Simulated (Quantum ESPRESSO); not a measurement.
Records of electronic-structure calculations.

GdP (Fm-3m): zone-centre phonons. It takes space group Fm-3m (No. 225, cubic). Conventional cell: a = 5.613 Å, b = 5.613 Å, c = 5.613 Å, α = 90.00°, β = 90.00°, γ = 90.00°. Nearest to Gd lie 6 P at 2.81 Å. Nearest to P lie 6 Gd at 2.81 Å. Farther neighbours are not listed. The calculation used DFT LDA, scalar-relativistic, plane waves, JTH PAW pseudopotentials in Quantum ESPRESSO 7.5, with cutoff 40 Ry, 12×12×12 k-mesh, Marzari-Vanderbilt occupations, collinear spin, smearing width 0.02 Ry, response threshold 1.00e-18, q point (0, 0, 0), starting moments 7.6 0 μB in one of its runs. The space group after relaxation is Fm-3m and the volume per atom is 22.1 Å³. The highest optical zone-centre mode (no LO-TO term) is 235.1 cm⁻¹. The imaginary optical modes at the zone centre (no q mesh in this session) are none. At the LDA level the optical modes of GdP (Fm-3m) at the zone centre lie at 235 cm⁻¹. These are harmonic frequencies at zero temperature: anharmonic shifts and linewidths and thermal expansion are left out. Spin-orbit coupling is left out, which can matter for the heavy elements here. In a metal the frequencies hang on the k mesh and the smearing, most of all near Kohn anomalies. The structure comes from a database and need not be the phase that is stable at ambient conditions.

Measured cost of this study's runs, whether or not they are used above (LDA, spin-polarised, GdP, 2 atoms), on shared hosts:

| program | run | k-mesh | cutoff | hardware | runs | wall time |
| --- | --- | --- | --- | --- | --- | --- |
| Quantum ESPRESSO's pw.x | SCF | 6×6×6 | 40 Ry | 4 MPI ranks of Intel Xeon at 2.70GHz | 1 | 16 s |
| Quantum ESPRESSO's pw.x | cell relaxation | 12×12×12 | 48 Ry | 4 MPI ranks of Intel Xeon at 2.70GHz | 1 | 9.3 min |
| Quantum ESPRESSO's pw.x | SCF | 12×12×12 | 40 Ry | 4 MPI ranks of Intel Xeon at 2.70GHz | 1 | 42 s |
| Quantum ESPRESSO's ph.x | phonons by linear response | 12×12×12 | 40 Ry | 4 MPI ranks of Intel Xeon at 2.70GHz | 1 | 7.3 min |
| Quantum ESPRESSO's dynmat.x | zone-centre modes, IR and Raman | 12×12×12 | 40 Ry | 1 thread of Intel Xeon at 2.70GHz | 3 | 0.69 to 0.75 s each |

Each time is that of one step. Some steps read the files of earlier runs, which need not all be listed here.

[Hosts, paths, dates, database ids (printed as entryN), source tags and the programs' standing remarks are cut or masked in the printed files.]
